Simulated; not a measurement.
## InP (P6_3mc): converging a phonon calculation

How do the frequencies of InP (P6_3mc) move with q mesh, k mesh and cutoff?

Method: DFT LDA, scalar-relativistic, plane waves, PAW; PAW set soft_1.

In doubt: the program warns that the response may not be converged on this k-mesh (step 4), which bears on the force constants and all frequencies.

**1. Set-up**

It takes space group P6_3mc (No. 186, hexagonal). Conventional cell: a = 4.111 Å, b = 4.111 Å, c = 6.754 Å, α = 90.00°, β = 90.00°, γ = 120.00°. Nearest to In lie 4 P at 2.52 to 2.53 Å. Nearest to P lie 4 In at 2.52 to 2.53 Å. Farther neighbours are not listed.

**2. Relaxing to small forces for the phonons**

The k mesh is raised to 18×18×12 since a zone-centre run on the first mesh warned that it was too coarse for the force constants, and the cell is relaxed again on it.

The input, input.yaml:

```yaml
crystal:
  lattice:
    - [4.1109774308, 0.0, 0.0]
    - [-2.0554887154, 3.5602108895, 0.0]
    - [0.0, 0.0, 6.7539741606]
  atoms:
    - { symbol: In, position: [0.6666666667, 0.3333333333, 0.50032305] }
    - { symbol: In, position: [0.3333333333, 0.6666666667, 0.00032305] }
    - { symbol: P, position: [0.6666666667, 0.3333333333, 0.87467795] }
    - { symbol: P, position: [0.3333333333, 0.6666666667, 0.37467795] }
kpoints:
  mp_grid: { grid: [18, 18, 12] }
hamiltonian:
  xc: lda
  pseudopotentials: { kind: paw, paw: { folder: soft_1 }, xc_functional: pbe }
scf:
  occupations: { method: fixed }
output:
  forces: true
  stress: true
  eigenvalues: true
relax:
  adjacent_minimum: "off"
  f_tol: 0.001
  max_steps: 60
  cell: { stress_tol: 0.01 }
```

Run with:

```
> dft run input.yaml --threads 8 --pin off --max-ram 16384MiB --backend cpu --events-out ev --progress --plain --runs-dir out
```

Numbers of over 12 decimals in the logs are rounded to 6 here.

Output:

```text
Engine: dft, aarch64-unknown-linux-gnu
Pseudopotentials: kind: paw
Pseudopotential: In, paw, valence charge 13, recommended cutoff 420 eV (normal), soft_1/In.paw
Pseudopotential: P, paw, valence charge 5, recommended cutoff 420 eV (normal), soft_1/P.paw
Functional definition: SPW92
  exchange = slater_x
  correlation = pw_c
Crystal: 4 atoms, lattice volume = 98.851 Å³
[...]
cell:  # Å, volume = 98.8508 Å³
    - [4.110977, 0.0, 0.0]
    - [-2.055489, 3.560211, 0.0]
    - [0.0, 0.0, 6.7539741606]
  atoms:
    - { symbol: In, position: [0.666667, 0.333333, 0.50032305] }
    - { symbol: In, position: [0.333333, 0.666667, 0.00032305] }
    - { symbol: P, position: [0.666667, 0.333333, 0.87467795] }
    - { symbol: P, position: [0.333333, 0.666667, 0.374678] }
[key lines of the parts left out:]
SCF converged after 7 iterations
Free energy (F): -12367.187467 eV
Fermi energy:    7.056249 eV
P = ⅓ Tr σ = 0.0012 GPa (0.012 kbar)
```

Elapsed: 16 s, on 8 threads of Arm Neoverse V2, shared host; peak memory 0.78 GiB; 2 min of CPU time.

Little changed from the start: no atom moved by 0.005 Å and no cell edge by 0.1 %.

Numbers from this step:

| Item | Value |
| --- | --- |
| pressure | 0.001241 GPa |
| gap on the k-mesh | 0.6400 eV |
| volume per atom | 24.71 Å³ |
| direct gap on mesh | 0.6400 eV |

The largest force component left is 0.32 meV/Å and the pressure is 0.001 GPa, within the tolerances set. The cell now holds 24.71 Å³/atom.

**3. The dispersion**

The mesh has a single point along some directions, so zone-edge points there are not solved. Linear response on a 2×2×1 q mesh gives force constants as far as a supercell of that size would, and the tensors from the zone-centre run are typed in so that the long-range dipole term is interpolated apart.

input.yaml, the sections that differ from step 2:

```yaml
output:
  eigenvalues: true
phonons:
  method: dfpt
  qmesh: [2, 2, 1]
  temperatures: { t_max: 1000, t_step: 50 }
  qpath:
    path:
      - [[0.0, 0.0, 0.0], [0.5, 0.0, 0.0], [0.33333333, 0.33333333, 0.0], [0.0, 0.0, 0.0], [0.0, 0.0, 0.5], [0.5, 0.0, 0.5], [0.33333333, 0.33333333, 0.5], [0.0, 0.0, 0.5]]
      - [[0.5, 0.0, 0.5], [0.5, 0.0, 0.0]]
      - [[0.33333333, 0.33333333, 0.5], [0.33333333, 0.33333333, 0.0]]
    npoints: 10
  non_analytic_term:
    high_frequency_dielectric_tensor: [[10.9251, 0.0, 0.0], [0.0, 10.9251, 0.0], [0.0, 0.0, 11.155]]
    born_effective_charges:
      - { species: In, tensor: [[2.3081, 0.0, 0.0], [0.0, 2.3081, 0.0], [0.0, 0.0, 2.5183]] }
      - { species: In, tensor: [[2.3081, 0.0, 0.0], [0.0, 2.3081, 0.0], [0.0, 0.0, 2.5183]] }
      - { species: P, tensor: [[-2.3081, 0.0, 0.0], [0.0, -2.3081, 0.0], [0.0, 0.0, -2.5183]] }
      - { species: P, tensor: [[-2.3081, 0.0, 0.0], [0.0, -2.3081, 0.0], [0.0, 0.0, -2.5183]] }
    source: "zone-centre run at this cell"
# crystal, kpoints, hamiltonian, scf: as in step 2
# relax: removed
```

Output:

```text
Warning: phonons: the dynamical matrix that this run interpolates holds no multipole term above the dipole-dipole one, and a site of this crystal is no centre of inversion, so its interpolated transverse optical and acoustic branches and sound speeds can stay off near Gamma, and the density of states and the thermodynamics with them. What a run solves at a wave vector of phonons.qpoints, Gamma apart, where the deck admits one, is free of this, and under fd what a larger phonons.supercell samples
[...]
Crystal: 4 atoms, lattice volume = 98.851 Å³
Basis set: ecut = 420 eV, 1919 PW (Γ), exchange–correlation on 60×60×96 points (8 copies of the dense FFT grid, shifted against one another)
Bands: 22, of which v1, the nominal top of the filled ones, is band 18 counted from 1 (17 counted from 0)
Symmetry: 12 space group operations
k-points: 259 of 3888 (time reversal used)
[...]
SCF iter   1: F=—  HF=-12367.714427 eV  |F-HF|=—  |Δ(HF+E_count)|=         —  Δρ=3.33e-2  dr2=1.62e0  ethr=3.10e-3  ⟨swp⟩=5.9  Hψ=26237  notcnv=0  defer=461
[...]
SCF iter  10: F=-12367.187468 eV  HF=-12367.187468 eV  |F-HF|=3.64e-12  |Δ(HF+E_count)|=  7.28e-12  Δρ=2.96e-8  dr2=1.11e-12  ethr=1.00e-12  ⟨swp⟩=11.9  Hψ=40999  notcnv=0
SCF 1 converged in 10 iterations: F = -12367.187468 eV  dr2 = 1.11e-12
[...]
NSCF: frozen V_eff on 259 k-points
[...]
DFPT response loops at q = (0, 0, 0) (fractional): preconditioner auto → Resta (q_TF=auto, 2.306 Å⁻¹)  ε∞=9.7 (no band partly filled); β = 1.00, the filter's whole step (`scf.mixing.beta` (0.50) is not read by the response loops at its default; to damp them type it under 1.00, their step now; it binds the ground state too); Broyden in place of MSR1
[...]
SCF converged after 10 iterations
Free energy (F): -12367.187468 eV
[...]
Internal energy: -12367.187468 eV  (E = F + TS)
E sigma→0 (E₀):  -12367.187468 eV
Fermi energy:    7.056250 eV
[...]
--- Band table (eV; the first three rows and the last of 259) ---
  k-point 0: bands = [... 14 lower, 5.9744, 6.9336, 7.0562, 7.0562, 7.6962, 8.1543, 10.8744, 10.8744]
  k-point 1: bands = [... 14 lower, 5.9896, 6.5809, 7.0331, 7.0331, 8.0074, 8.1725, 10.8932, 10.8932]
  k-point 2: bands = [... 14 lower, 6.0344, 6.0344, 6.9665, 6.9665, 8.2268, 8.4601, 10.9491, 10.9491]
  k-point 258: bands = [... 14 lower, 3.6297, 3.6297, 5.5149, 5.5149, 9.4722, 9.4722, 11.5559, 11.5559]
--- Phonons (Γ-DFPT): 4 representative perturbations + reference (Σ response iterations 12) ---
  ASR residual: 1.352e-5 → 0.000e0 eV/Å²; symmetrization residual: 9.803e-6 eV/Å²
  ASR residual per site (eV/Å²): 6.68e-6 6.68e-6 1.35e-5 1.35e-5
  Γ frequencies (cm⁻¹): 0.00 0.00 0.00 50.70 50.70 163.71 301.60 305.73 305.73 306.56 306.56 334.26
--- Phonons (arbitrary-q DFPT): 2 irreducible q on the 2×2×1 mesh ---
  q = [0.0000, 0.0000, 0.0000] (star 1, of the zone-centre solve; hermiticity 1.89e-6, symmetrization 1.22e-12): -0.00 -0.00 0.00 50.70 50.70 163.71 301.60 305.73 305.73 306.56 306.56 334.26
  q = [0.0000, -0.5000, 0.0000] (star 3, 6 solved perturbations on 1037 of 3888 k-point pairs; hermiticity 6.91e-7, symmetrization 1.22e-13): 51.17 64.52 78.87 86.48 150.01 161.38 306.00 311.95 312.38 317.39 332.97 342.45
  sum rule: each row above includes the acoustic sum rule's correction from the zone centre's row sums; it moved no ω² by more than (0.34 cm⁻¹)²
  mesh force constants: q→R imaginary residual 1.52e-17; ASR residual 1.352e-5 → 0.000e0 eV/Å²; symmetrization residual 7.105e-15 eV/Å²
  interpolated dispersion: 94 rows × 12 modes
  density of states and harmonic sums: on the 18×18×9 q-mesh, interpolated from the force constants of a 2×2×1 supercell (with the dipole–dipole term of supplied tensors)
  largest difference from the sums on the solved wave vectors: F 1.60e-1 eV, S 2.25e-4 and C_V 6.45e-5 eV/K
  zero-point energy: 0.152835 eV/cell   skipped modes (ω ≤ 0): 3   left out of the sums: 8.57e-5 of the cell's modes: C_V's classical limit lies that fraction below 3 k_B per atom; for a crystal, a wire or a layer, F and S can be off by more, and a phonons.interpolated_qmesh denser along its periods is the remedy for the sampling
```

Wall time 4 min (8 threads); peak memory 5.1 GiB; 31 min of CPU time.

In the SCF lines HF is the Harris–Foulkes energy and dr2 the Hartree energy of the density residual, in eV; the loop may stop once dr2 is under the threshold and the program's other checks hold. Hψ counts applications of the Hamiltonian.

This step gave:

| Property | Result |
| --- | --- |
| sum-rule residual before enforcement | 1.35e-5 eV/Å² |
| point group | 6mm |
| highest optical mode at the zone centre (no LO-TO term) | 334.3 cm⁻¹ |
| lowest optical zone-centre mode | 50.7 cm⁻¹ |
| lowest mode on the q mesh (acoustic modes at Γ apart) | 50.7 cm⁻¹ |
| highest frequency at a solved wavevector (no LO-TO term at Γ) | 342.4 cm⁻¹ |

Frequencies (cm⁻¹) solved at each irreducible wavevector; negative means imaginary. Frequencies by wavevector, by row:

| q in reciprocal lattice units | star | mode 1 | mode 2 | mode 3 | mode 4 | mode 10 | mode 11 | mode 12 |
| --- | --- | --- | --- | --- | --- | --- | --- | --- |
| 0 0 0 | 1 | 0 | 0 | 0 | 50.7 | 306.6 | 306.6 | 334.3 |
| 0 -0.5 0 | 3 | 51.2 | 64.5 | 78.9 | 86.5 | 317.4 | 333 | 342.4 |

Symmetry leaves 2 wavevectors to solve. The lowest mode among them, the acoustic zeros apart, lies at Γ and is real, 50.7 cm⁻¹.

**4. Another k mesh, k-mesh 6×6×4**

The k mesh is changed to 6×6×4 on a small fixed q mesh, to find the coarsest that serves.

input.yaml, the sections that differ from step 3:

```yaml
kpoints:
  mp_grid: { grid: [6, 6, 4] }
phonons:
  method: dfpt
  dielectric: true
  rigid_motions: translations
  qmesh: [2, 2, 1]
  temperatures: { t_max: 1000, t_step: 50 }
  qpath:
    path:
      - [[0.0, 0.0, 0.0], [0.5, 0.0, 0.0], [0.33333333, 0.33333333, 0.0], [0.0, 0.0, 0.0], [0.0, 0.0, 0.5], [0.5, 0.0, 0.5], [0.33333333, 0.33333333, 0.5], [0.0, 0.0, 0.5]]
      - [[0.5, 0.0, 0.5], [0.5, 0.0, 0.0]]
      - [[0.33333333, 0.33333333, 0.5], [0.33333333, 0.33333333, 0.0]]
    npoints: 10
# crystal, hamiltonian, scf, output: as in step 3
```

Output:

```text
[...]
Crystal: 4 atoms, lattice volume = 98.851 Å³
Basis set: ecut = 420 eV, 1919 PW (Γ), exchange–correlation on 60×60×96 points (8 copies of the dense FFT grid, shifted against one another)
Bands: 22, of which v1, the nominal top of the filled ones, is band 18 counted from 1 (17 counted from 0)
Symmetry: 12 space group operations
k-points: 47 of 144 (irreducible under 2 space group operations, time reversal used)
[...]
SCF iter   1: F=—  HF=-12367.704652 eV  |F-HF|=—  |Δ(HF+E_count)|=         —  Δρ=3.34e-2  dr2=1.63e0  ethr=3.10e-3  ⟨swp⟩=5.9  Hψ=4780  notcnv=0  defer=82
[...]
SCF iter   9: F=-12367.172189 eV  HF=-12367.172189 eV  |F-HF|=3.64e-12  |Δ(HF+E_count)|=  6.73e-10  Δρ=1.67e-7  dr2=3.19e-11  ethr=1.00e-12  ⟨swp⟩=12.0  Hψ=8824  notcnv=0
SCF 1 converged in 9 iterations: F = -12367.172189 eV  dr2 = 3.19e-11
[...]
DFPT response loops at Γ: preconditioner auto → Resta (q_TF=auto, 2.306 Å⁻¹)  ε∞=9.7 (no band partly filled); β = 1.00, the filter's whole step (`scf.mixing.beta` (0.50) is not read by the response loops at its default; to damp them type it under 1.00, their step now; it binds the ground state too); Broyden in place of MSR1
── the response to a field inside a basis, on 16×16×10 k-points: an SCF that follows is theirs, and a resumed run solves both again ──
Bands: 19, of which v1, the nominal top of the filled ones, is band 18 counted from 1 (17 counted from 0)
k-points: 360
[...]
Eigensolver: Dense (360 Hₖ)
SCF iter   1: F=—  HF=-12367.178067 eV  |F-HF|=—  |Δ(HF+E_count)|=         —  Δρ=2.64e-4  dr2=9.18e-5  ethr=1.00e-1
[...]
SCF iter   4: F=-12367.178041 eV  HF=-12367.178041 eV  |F-HF|=1.41e-8  |Δ(HF+E_count)|=   2.00e-8  Δρ=6.45e-6  dr2=6.89e-8  ethr=2.54e-9
SCF 1 converged in 4 iterations: F = -12367.178041 eV  dr2 = 6.89e-8
[...]
WARN: field response: inside a basis, on 16×16×10 points, no mesh in reach settles it: take ε∞, Z* and everything formed from them with what they may err, as stated (eps_inf_uncertainty, zstar_uncertainty_e), and compare with field_mesh: kpoints on a denser kpoints.mp_grid
WARN: field response: ε∞ stands inside a basis, on 16×16×10 points; the force constants stand on the 6×6×4 k-mesh, whose period is 7.67 times the interband length at k = (0.0000, 0.0000, 0.0000), direct gap 0.638 eV, under 14: take them and everything formed from them as unconverged, and compare with a denser kpoints.mp_grid
[...]
SCF converged after 9 iterations
Free energy (F): -12367.172189 eV
[...]
Internal energy: -12367.172189 eV  (E = F + TS)
E sigma→0 (E₀):  -12367.172189 eV
Fermi energy:    7.061072 eV
[...]
--- Band table (eV; the first three rows and the last of 47) ---
  k-point 0: bands = [... 14 lower, 5.9786, 6.9374, 7.0611, 7.0611, 7.6988, 8.1548, 10.8755, 10.8755]
  k-point 1: bands = [... 14 lower, 6.1115, 6.1115, 6.8691, 6.8691, 8.3167, 8.7995, 11.0415, 11.0415]
  k-point 2: bands = [... 14 lower, 6.4621, 6.4621, 6.4621, 6.4621, 8.7442, 8.7442, 11.4976, 11.4976]
  k-point 46: bands = [... 14 lower, 3.7692, 4.3365, 4.9600, 5.5083, 9.4130, 10.2122, 10.7671, 11.3033]
--- Phonons (Γ-DFPT): 4 representative perturbations + reference, on 47 of 144 k-points (Σ response iterations 12) ---
  k mesh reduced under 2 symmetry operations, with k and −k counted as one. Each operation leaves every solved perturbation unchanged. A smaller set is not considered because the run solves the response to a homogeneous field
  ASR residual: 3.524e-5 → 0.000e0 eV/Å²; symmetrization residual: 1.182e-5 eV/Å²
  ASR residual per site (eV/Å²): 3.52e-5 3.52e-5 3.42e-5 3.42e-5
[...]
ε∞ (high-frequency dielectric tensor):
       10.925063     0.000000    -0.000000
        0.000000    10.925063    -0.000000
       -0.000000    -0.000000    11.154091
  ε⁰ (static dielectric tensor: ions relaxed, cell fixed):
       13.234261     0.000000    -0.000000
       -0.000000    13.234261    -0.000000
       -0.000000    -0.000000    13.998677
  ε⁰ − ε∞ (ionic part):
        2.309198    -0.000000    -0.000000
       -0.000000     2.309198    -0.000000
       -0.000000    -0.000000     2.844586
  softest optical mode at Γ: 50.34 cm⁻¹; the repairs (sum rule, projections) moved no ω² at Γ by more than (1.24 cm⁻¹)²
  Born effective charges Z* (e; rows j = field, columns β = displacement):
    site 0:
         2.30830    0.00000    0.00000
         0.00000    2.30830    0.00000
        -0.00000    0.00000    2.51863
    site 1:
         2.30830    0.00000    0.00000
        -0.00000    2.30830   -0.00000
         0.00000   -0.00000    2.51863
    site 2:
        -2.30830   -0.00000    0.00000
        -0.00000   -2.30830    0.00000
        -0.00000    0.00000   -2.51863
    site 3:
        -2.30830   -0.00000   -0.00000
         0.00000   -2.30830   -0.00000
         0.00000   -0.00000   -2.51863
  Z* charge neutrality: 2.412e-3 e pre-enforcement
  solved inside a basis spanned on kpoints, on 16×16×10 k-points transformed towards the longest dipole, which do not settle them: ε∞ is read to err by 1.6e-1, Z* by 1.1e-1 e (field_mesh: kpoints solves on kpoints); Z* is corrected for what the basis lacks
  optical modes at Γ without the LO–TO term, one row a degenerate level:
      ω (cm⁻¹)  modes    IR ((D/Å)²/amu)
         50.34      2             0.0000
        163.79      1             0.0000
        301.69      1            11.9992
        305.58      2             0.0000
        306.88      2            20.1575
        333.91      1             0.0000
  optical modes at Γ + LO–TO along q̂ = [1.0000, 0.0000, 0.0000]:
      ω (cm⁻¹)  modes    IR ((D/Å)²/amu)
         50.34      2             0.0000
        163.79      1             0.0000
        301.69      1            11.9992
        305.58      2             0.0000
        306.88      1            10.0788
        333.91      1             0.0000
        337.75      1            10.0788
  optical modes at Γ + LO–TO along q̂ = [0.0000, 1.0000, 0.0000]:
      ω (cm⁻¹)  modes    IR ((D/Å)²/amu)
         50.34      2             0.0000
        163.79      1             0.0000
        301.69      1            11.9992
        305.58      2             0.0000
        306.88      1            10.0788
        333.91      1             0.0000
        337.75      1            10.0788
  optical modes at Γ + LO–TO along q̂ = [0.0000, 0.0000, 1.0000]:
      ω (cm⁻¹)  modes    IR ((D/Å)²/amu)
         50.34      2             0.0000
        163.79      1             0.0000
        305.58      2             0.0000
        306.88      2            20.1575
        333.91      1             0.0000
        337.97      1            11.9992
--- Phonons (arbitrary-q DFPT): 2 irreducible q on the 2×2×1 mesh ---
[...]
interpolated dispersion: 94 rows × 12 modes
[...]
```

Wall time 54 s (8 threads); peak memory 2.3 GiB.

The run finished; it serves as a test, and its numbers are not taken as the result.

(Part 1 of 2 ends here.)

[Logs are printed without paths, hosts, clocks, repeated set-up lines and the standing remarks that a program may print on its own settings, such as how far it seeks lower states.]

[Hosts, paths, dates, database ids (printed as entryN), source tags and the programs' standing remarks are cut or masked in the printed files.]
